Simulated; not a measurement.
**Deformation potentials of Diamond (Fd-3m, 2 atoms a cell) by GW**

Aim: how the gap of Diamond (Fd-3m, 2 atoms a cell) follows strain, by a semilocal functional, a hybrid and G0W0.

Main program and level: unnamed code; a semilocal functional, HSE06 and G0W0, plane waves, PAW.

This is a report of a sequence of runs, with most program output left out.

## Step 1: The structure

The structure is cubic, space group Fd-3m (No. 227). The conventional cell has a = 3.567 Å, b = 3.567 Å, c = 3.567 Å, α = 90.00°, β = 90.00°, γ = 90.00°. Nearest to C lie 4 C at 1.54 Å.

The start is a cell from the Crystallography Open Database.

## Step 2: Unstrained: relaxing the ions

Gaps follow bond lengths, so the structure is brought to rest first.

This step: DFT, PBE, plane waves, PAW; PAW set soft_1.

File input.yaml:

```yaml
crystal:
  lattice:
    - [0.0, 1.78337, 1.78337]
    - [1.78337, 0.0, 1.78337]
    - [1.78337, 1.78337, 0.0]
  atoms:
    - { symbol: C, position: [0.0, 0.0, 0.0] }
    - { symbol: C, position: [0.25, 0.25, 0.25] }
kpoints:
  mp_grid: { grid: [10, 10, 10] }
hamiltonian:
  xc: pbe
  pseudopotentials: { kind: paw, paw: { folder: soft_1 } }
scf:
  occupations: { method: fermi_dirac, width: 0.02 }
relax:
  f_tol: 0.01
output:
  write_density: true
  write_potential: true
  elf: true
  volumetric_format: npy
```

The run is started by

```bash
dft run input.yaml --threads 3 --pin off --max-ram 92160MiB --backend cuda --events-out ev --progress --plain --runs-dir out --devices 1 --max-vram 13GiB
```

Wall time 7 s (1 × NVIDIA H100 80GB HBM3 (shared by 6 runs) with 3 threads of AMD EPYC 7R13 (Zen 3), shared host); peak memory 0.9 GiB; 4.8 s of CPU time.

The forces vanish from the start, and no atom moves.

## Step 3: Unstrained: PBE

input.yaml, the sections that differ from step 2:

```yaml
kpoints:
  mp_grid: { grid: [12, 12, 12] }
  band_path:
    path:
      - [0.0, 0.0, 0.0]
      - [0.5, 0.0, 0.5]
      - [0.625, 0.25, 0.625]
      - [0.375, 0.375, 0.75]
      - [0.5, 0.5, 0.5]
      - [0.5, 0.25, 0.75]
      - [0.35, 0.0, 0.35]
    npoints: 1
scf:
  occupations: { method: fermi_dirac, width: 0.02 }
  n_extra_bands: 4
output:
  eigenvalues: true
  forces: true
  stress: true
# crystal, hamiltonian: as in step 2
# relax: removed
```

Elapsed: 5.8 s, on 1 × NVIDIA H100 80GB HBM3 (shared by 6 runs) with 3 threads; peak memory 0.88 GiB.

Numbers from this step:

```yaml
pressure: 1.794 GPa
gap: 4.141 eV
valence_top_at: Γ
conduction_bottom_at: k = (0.350, 0.000, 0.350)
least_direct_gap: 5.592 eV
```

The gap is indirect, with the least direct gap 1.45 eV higher.

## Step 4: Unstrained: G0W0

Now the one-shot GW correction: screening in the RPA, then the self-energy of the levels asked for. This step takes PAW set soft_1 files.

This step: G0W0 on PBE, plane waves, PAW; PAW set soft_1.

input.yaml, the sections that differ from step 3:

```yaml
kpoints:
  mp_grid: { grid: [8, 8, 8] }
scf:
  occupations: { method: fixed }
gw:
  n_empty_bands: 42
  ecut_chi: 140
  qp_bands: [v2, c2]
  qp_kpoints: band_edges
  screening: { model: contour_deformation }
# crystal, hamiltonian: as in step 3
# output: removed
```

Elapsed: 14 s, on 1 × NVIDIA H100 80GB HBM3 (shared by 6 runs) with 3 threads; peak memory 0.95 GiB; 16 s of CPU time.

Numbers from this step:

```
bands summed                                 : 46
RPA ε∞ on this mesh (eigenvalues)            : 5.660, 5.660, 5.660
plane waves in the screening matrix          : 51
q-points in the mesh                         : 512
G0W0 gap on the mesh                         : 5.384 eV
k of the valence top                         : 0, 0, 0
k of the conduction bottom                   : 0, 0.375, 0.375
starting gap on the mesh                     : 4.141 eV
Z at the valence top                         : 0.8289
Z at the conduction bottom                   : 0.8398
least direct G0W0 gap on the computed points : 7.264 eV
```

The gap on the mesh goes from 4.14 eV to 5.38 eV, a correction of +1.24 eV. Between the two edge states, bare exchange in place of the xc potential would open the gap by 7.80 eV, and correlation takes back 6.56 eV.

## Step 5: Unstrained: HSE06

HSE06 mixes in a quarter of exact exchange at short range. Exchange couples all pairs of k points, which makes a full band path dear, so levels are read on the mesh and at chosen points.

This step: DFT, HSE06, plane waves, PAW; PAW set soft_1.

File input.yaml:

```yaml
crystal:
  lattice:
    - [0.0, 1.78337, 1.78337]
    - [1.78337, 0.0, 1.78337]
    - [1.78337, 1.78337, 0.0]
  atoms:
    - { symbol: C, position: [0.0, 0.0, 0.0] }
    - { symbol: C, position: [0.25, 0.25, 0.25] }
kpoints:
  mp_grid: { grid: [6, 6, 6] }
  band_path:
    path:
      - [0.0, 0.0, 0.0]
      - [0.5, 0.0, 0.5]
      - [0.625, 0.25, 0.625]
      - [0.375, 0.375, 0.75]
      - [0.5, 0.5, 0.5]
      - [0.5, 0.25, 0.75]
      - [0.35, 0.0, 0.35]
    npoints: 1
hamiltonian:
  xc: hse06
  pseudopotentials: { kind: paw, paw: { folder: soft_1 } }
scf:
  occupations: { method: fixed }
  n_extra_bands: 4
output:
  eigenvalues: true
```

Elapsed: 14 s, on 1 × NVIDIA H100 80GB HBM3 (shared by 6 runs) with 3 threads; peak memory 0.98 GiB.

Numbers from this step:

| Quantity | Value |
| --- | --- |
| gap | 5.302 eV |
| valence top at | Γ |
| conduction bottom at | k = (0.350, 0.000, 0.350) |
| least direct gap | 6.981 eV |
| exact-exchange fraction | 0.25 |

The gap stands +1.16 eV against PBE.

## Step 6: Hydrostatic +3.0 %: relaxing the ions

This step: DFT, PBE, plane waves, PAW; PAW set soft_1.

The cell differs from the one that the last finished run ended in (a 2.522 → 2.598 Å, b 2.522 → 2.598 Å, c 2.522 → 2.598 Å).

File input.yaml:

```yaml
crystal:
  lattice:
    - [0.0, 1.8368711, 1.8368711]
    - [1.8368711, 0.0, 1.8368711]
    - [1.8368711, 1.8368711, 0.0]
  atoms:
    - { symbol: C, position: [0.0, 0.0, 0.0] }
    - { symbol: C, position: [0.25, 0.25, 0.25] }
kpoints:
  mp_grid: { grid: [10, 10, 10] }
hamiltonian:
  xc: pbe
  pseudopotentials: { kind: paw, paw: { folder: soft_1 } }
scf:
  occupations: { method: fermi_dirac, width: 0.02 }
relax:
  f_tol: 0.01
```

Wall time 2.8 s (1 × NVIDIA H100 80GB HBM3 (shared by 6 runs) with 3 threads); peak memory 0.88 GiB.

The forces vanish from the start, and no atom moves.

## Step 7: Hydrostatic +3.0 %: PBE

input.yaml, the sections that differ from step 6:

```yaml
kpoints:
  mp_grid: { grid: [12, 12, 12] }
  band_path:
    path:
      - [0.0, 0.0, 0.0]
      - [0.5, 0.0, 0.5]
      - [0.625, 0.25, 0.625]
      - [0.375, 0.375, 0.75]
      - [0.5, 0.5, 0.5]
      - [0.5, 0.25, 0.75]
      - [0.35, 0.0, 0.35]
    npoints: 1
scf:
  occupations: { method: fermi_dirac, width: 0.02 }
  n_extra_bands: 4
output:
  eigenvalues: true
  forces: true
  stress: true
# crystal, hamiltonian: as in step 6
# relax: removed
```

It took 5.3 s on 1 × NVIDIA H100 80GB HBM3 (shared by 6 runs) with 3 threads; peak memory 0.88 GiB.

Numbers from this step:

| Item | Value |
| --- | --- |
| pressure | -31.23 GPa |
| gap | 3.948 eV |
| valence top at | Γ |
| conduction bottom at | k = (0.350, 0.000, 0.350) |
| least direct gap | 5.351 eV |

The gap is indirect, with the least direct gap 1.40 eV higher. The pressure of -31 GPa says that this functional would shrink the cell; it is kept.

## Step 8: Hydrostatic +3.0 %: G0W0

This step: G0W0 on PBE, plane waves, PAW; PAW set soft_1.

input.yaml, the sections that differ from step 7:

```yaml
kpoints:
  mp_grid: { grid: [8, 8, 8] }
scf:
  occupations: { method: fixed }
gw:
  n_empty_bands: 42
  ecut_chi: 140
  qp_bands: [v2, c2]
  qp_kpoints: band_edges
  screening: { model: contour_deformation }
# crystal, hamiltonian: as in step 7
# output: removed
```

Run time: 12 s. Hardware: 1 × NVIDIA H100 80GB HBM3 (shared by 6 runs) with 3 threads; peak memory 0.96 GiB.

This step gave:

```
bands summed                                 : 46
RPA ε∞ on this mesh (eigenvalues)            : 5.731, 5.731, 5.731
plane waves in the screening matrix          : 59
G0W0 gap on the mesh                         : 5.158 eV
k of the valence top                         : 0, 0, 0
k of the conduction bottom                   : 0, 0.375, 0.375
starting gap on the mesh                     : 3.951 eV
least direct G0W0 gap on the computed points : 6.968 eV
```

The gap on the mesh goes from 3.95 eV to 5.16 eV, a correction of +1.21 eV. Between the two edge states, bare exchange in place of the xc potential would open the gap by 7.64 eV, and correlation takes back 6.44 eV.

## Step 9: Hydrostatic +3.0 %: HSE06

This step: DFT, HSE06, plane waves, PAW; PAW set soft_1.

File input.yaml:

```yaml
crystal:
  lattice:
    - [0.0, 1.8368711, 1.8368711]
    - [1.8368711, 0.0, 1.8368711]
    - [1.8368711, 1.8368711, 0.0]
  atoms:
    - { symbol: C, position: [0.0, 0.0, 0.0] }
    - { symbol: C, position: [0.25, 0.25, 0.25] }
kpoints:
  mp_grid: { grid: [6, 6, 6] }
  band_path:
    path:
      - [0.0, 0.0, 0.0]
      - [0.5, 0.0, 0.5]
      - [0.625, 0.25, 0.625]
      - [0.375, 0.375, 0.75]
      - [0.5, 0.5, 0.5]
      - [0.5, 0.25, 0.75]
      - [0.35, 0.0, 0.35]
    npoints: 1
hamiltonian:
  xc: hse06
  pseudopotentials: { kind: paw, paw: { folder: soft_1 } }
scf:
  occupations: { method: fixed }
  n_extra_bands: 4
output:
  eigenvalues: true
```

It took 15 s on 1 × NVIDIA H100 80GB HBM3 (shared by 6 runs) with 3 threads; peak memory 0.99 GiB; 6.7 s of CPU time.

Numbers from this step:

```
gap                  : 5.082 eV
valence top at       : Γ
conduction bottom at : k = (0.350, 0.000, 0.350)
least direct gap     : 6.712 eV
```

The gap stands +1.13 eV against PBE.

## Step 10: Hydrostatic +0.5 %: relaxing the ions

This step: DFT, PBE, plane waves, PAW; PAW set soft_1.

File input.yaml:

```yaml
crystal:
  lattice:
    - [0.0, 1.79228685, 1.79228685]
    - [1.79228685, 0.0, 1.79228685]
    - [1.79228685, 1.79228685, 0.0]
  atoms:
    - { symbol: C, position: [0.0, 0.0, 0.0] }
    - { symbol: C, position: [0.25, 0.25, 0.25] }
kpoints:
  mp_grid: { grid: [10, 10, 10] }
hamiltonian:
  xc: pbe
  pseudopotentials: { kind: paw, paw: { folder: soft_1 } }
scf:
  occupations: { method: fermi_dirac, width: 0.02 }
relax:
  f_tol: 0.01
output:
  write_density: true
  write_potential: true
  elf: true
  volumetric_format: npy
```

Wall time 7.2 s (1 × NVIDIA H100 80GB HBM3 (shared by 6 runs) with 3 threads); peak memory 0.9 GiB; 2.7 s of CPU time.

The forces vanish from the start, and no atom moves.

## Step 11: Hydrostatic +0.5 %: PBE

input.yaml, the sections that differ from step 10:

```yaml
kpoints:
  mp_grid: { grid: [12, 12, 12] }
  band_path:
    path:
      - [0.0, 0.0, 0.0]
      - [0.5, 0.0, 0.5]
      - [0.625, 0.25, 0.625]
      - [0.375, 0.375, 0.75]
      - [0.5, 0.5, 0.5]
      - [0.5, 0.25, 0.75]
      - [0.35, 0.0, 0.35]
    npoints: 1
scf:
  occupations: { method: fermi_dirac, width: 0.02 }
  n_extra_bands: 4
output:
  eigenvalues: true
  forces: true
  stress: true
# crystal, hamiltonian: as in step 10
# relax: removed
```

Wall time 10 s (1 × NVIDIA H100 80GB HBM3 (shared by 6 runs) with 3 threads); peak memory 0.87 GiB; 3.6 s of CPU time.

Numbers from this step:

| Quantity | Value |
| --- | --- |
| pressure | -4.600 GPa |
| gap | 4.107 eV |
| valence top at | Γ |
| conduction bottom at | k = (0.350, 0.000, 0.350) |
| least direct gap | 5.551 eV |

The gap is indirect, with the least direct gap 1.44 eV higher. The pressure of -5 GPa says that this functional would shrink the cell; it is kept.

## Step 12: Hydrostatic +0.5 %: G0W0

This step: G0W0 on PBE, plane waves, PAW; PAW set soft_1.

input.yaml, the sections that differ from step 11:

```yaml
kpoints:
  mp_grid: { grid: [8, 8, 8] }
scf:
  occupations: { method: fixed }
gw:
  n_empty_bands: 42
  ecut_chi: 140
  qp_bands: [v2, c2]
  qp_kpoints: band_edges
  screening: { model: contour_deformation }
# crystal, hamiltonian: as in step 11
# output: removed
```

It took 31 s on 1 × NVIDIA H100 80GB HBM3 (shared by 6 runs) with 3 threads; peak memory 0.96 GiB; 38 s of CPU time.

Numbers from this step:

```
bands summed                                 : 46
RPA ε∞ on this mesh (eigenvalues)            : 5.680, 5.680, 5.680
plane waves in the screening matrix          : 51
G0W0 gap on the mesh                         : 5.344 eV
k of the valence top                         : 0, 0, 0
k of the conduction bottom                   : 0, 0.375, 0.375
starting gap on the mesh                     : 4.108 eV
least direct G0W0 gap on the computed points : 7.213 eV
```

The gap on the mesh goes from 4.11 eV to 5.34 eV, a correction of +1.24 eV. Between the two edge states, bare exchange in place of the xc potential would open the gap by 7.78 eV, and correlation takes back 6.54 eV.

## Step 13: Hydrostatic +0.5 %: HSE06

This step: DFT, HSE06, plane waves, PAW; PAW set soft_1.

File input.yaml:

```yaml
crystal:
  lattice:
    - [0.0, 1.79228685, 1.79228685]
    - [1.79228685, 0.0, 1.79228685]
    - [1.79228685, 1.79228685, 0.0]
  atoms:
    - { symbol: C, position: [0.0, 0.0, 0.0] }
    - { symbol: C, position: [0.25, 0.25, 0.25] }
kpoints:
  mp_grid: { grid: [6, 6, 6] }
  band_path:
    path:
      - [0.0, 0.0, 0.0]
      - [0.5, 0.0, 0.5]
      - [0.625, 0.25, 0.625]
      - [0.375, 0.375, 0.75]
      - [0.5, 0.5, 0.5]
      - [0.5, 0.25, 0.75]
      - [0.35, 0.0, 0.35]
    npoints: 1
hamiltonian:
  xc: hse06
  pseudopotentials: { kind: paw, paw: { folder: soft_1 } }
scf:
  occupations: { method: fixed }
  n_extra_bands: 4
output:
  eigenvalues: true
  write_density: true
  write_potential: true
  elf: true
  volumetric_format: npy
```

Wall time 16 s (1 × NVIDIA H100 80GB HBM3 (shared by 6 runs) with 3 threads); peak memory 0.99 GiB.

Numbers from this step:

| Quantity | Value |
| --- | --- |
| gap | 5.263 eV |
| valence top at | Γ |
| conduction bottom at | k = (0.350, 0.000, 0.350) |
| least direct gap | 6.935 eV |

The gap stands +1.16 eV against PBE.

## Step 14: Uniaxial along z +0.5 %: relaxing the ions

This step: DFT, PBE, plane waves, PAW; PAW set soft_1.

File input.yaml:

```yaml
crystal:
  lattice:
    - [0.0, 1.78337, 1.79228685]
    - [1.78337, 0.0, 1.79228685]
    - [1.78337, 1.78337, 0.0]
  atoms:
    - { symbol: C, position: [0.0, 0.0, 0.0] }
    - { symbol: C, position: [0.25, 0.25, 0.25] }
kpoints:
  mp_grid: { grid: [10, 10, 10] }
hamiltonian:
  xc: pbe
  pseudopotentials: { kind: paw, paw: { folder: soft_1 } }
scf:
  occupations: { method: fermi_dirac, width: 0.02 }
relax:
  f_tol: 0.01
```

Wall time 6.3 s (1 × NVIDIA H100 80GB HBM3 (shared by 6 runs) with 3 threads); peak memory 0.88 GiB; 4.9 s of CPU time.

The forces vanish from the start, and no atom moves.

## Step 15: Uniaxial along z +0.5 %: PBE

input.yaml, the sections that differ from step 14:

```yaml
kpoints:
  mp_grid: { grid: [12, 12, 12] }
  band_path:
    path:
      - [0.0, 0.0, 0.0]
      - [0.5, 0.0, 0.5]
      - [0.625, 0.25, 0.625]
      - [0.375, 0.375, 0.75]
      - [0.5, 0.5, 0.5]
      - [0.5, 0.25, 0.75]
      - [0.35, 0.0, 0.35]
    npoints: 1
scf:
  occupations: { method: fermi_dirac, width: 0.02 }
  n_extra_bands: 4
output:
  eigenvalues: true
  forces: true
  stress: true
# crystal, hamiltonian: as in step 14
# relax: removed
```

Wall time 11 s (1 × NVIDIA H100 80GB HBM3 (shared by 6 runs) with 3 threads); peak memory 0.87 GiB.

This step gave:

| Property | Result |
| --- | --- |
| pressure | -0.3792 GPa |
| gap | 4.066 eV |
| valence top at | Γ |
| conduction bottom at | k = (0.350, 0.000, 0.350) |
| least direct gap | 5.533 eV |

The gap is indirect, with the least direct gap 1.47 eV higher.

## Step 16: Uniaxial along z +0.5 %: G0W0

This step: G0W0 on PBE, plane waves, PAW; PAW set soft_1.

input.yaml, the sections that differ from step 15:

```yaml
kpoints:
  mp_grid: { grid: [8, 8, 8] }
scf:
  occupations: { method: fixed }
gw:
  n_empty_bands: 42
  ecut_chi: 140
  qp_bands: [v2, c2]
  qp_kpoints: band_edges
  screening: { model: contour_deformation }
# crystal, hamiltonian: as in step 15
# output: removed
```

Run time: 31 s. Hardware: 1 × NVIDIA H100 80GB HBM3 (shared by 6 runs) with 3 threads; peak memory 0.96 GiB.

Numbers from this step:

```
bands summed                                 : 46
RPA ε∞ on this mesh (eigenvalues)            : 5.648, 5.648, 5.703
plane waves in the screening matrix          : 51
G0W0 gap on the mesh                         : 5.304 eV
k of the valence top                         : 0, 0, 0
k of the conduction bottom                   : 0, 0.375, 0.375
starting gap on the mesh                     : 4.065 eV
least direct G0W0 gap on the computed points : 7.201 eV
```

The gap on the mesh goes from 4.07 eV to 5.30 eV, a correction of +1.24 eV. Between the two edge states, bare exchange in place of the xc potential would open the gap by 7.78 eV, and correlation takes back 6.54 eV.

## Step 17: Uniaxial along z +0.5 %: HSE06

This step: DFT, HSE06, plane waves, PAW; PAW set soft_1.

File input.yaml:

```yaml
crystal:
  lattice:
    - [0.0, 1.78337, 1.79228685]
    - [1.78337, 0.0, 1.79228685]
    - [1.78337, 1.78337, 0.0]
  atoms:
    - { symbol: C, position: [0.0, 0.0, 0.0] }
    - { symbol: C, position: [0.25, 0.25, 0.25] }
kpoints:
  mp_grid: { grid: [6, 6, 6] }
  band_path:
    path:
      - [0.0, 0.0, 0.0]
      - [0.5, 0.0, 0.5]
      - [0.625, 0.25, 0.625]
      - [0.375, 0.375, 0.75]
      - [0.5, 0.5, 0.5]
      - [0.5, 0.25, 0.75]
      - [0.35, 0.0, 0.35]
    npoints: 1
hamiltonian:
  xc: hse06
  pseudopotentials: { kind: paw, paw: { folder: soft_1 } }
scf:
  occupations: { method: fixed }
  n_extra_bands: 4
output:
  eigenvalues: true
```

Elapsed: 20 s, on 1 × NVIDIA H100 80GB HBM3 (shared by 6 runs) with 3 threads; peak memory 1 GiB.

This step gave:

```
gap                  : 5.222 eV
valence top at       : Γ
conduction bottom at : k = (0.350, 0.000, 0.350)
least direct gap     : 6.919 eV
```

The gap stands +1.16 eV against PBE.

(Continued in part 2 of 2.)

[Paths, hosts, dates, memory and timing lines, banners, echoed tables and standing remarks are left out of the program output.]

[Logs are printed without paths, hosts, clocks, repeated set-up lines and the standing remarks that a program may print on its own settings, such as how far it seeks lower states.]

[Runs of the session that timed out or met a known fault of the program may be left out.]

[Cells called generated may have been cut or substituted from an entry of the Crystallography Open Database or the Materials Project.]

[Hosts, paths, dates, database ids (printed as entryN), source tags and the programs' standing remarks are cut or masked in the printed files.]
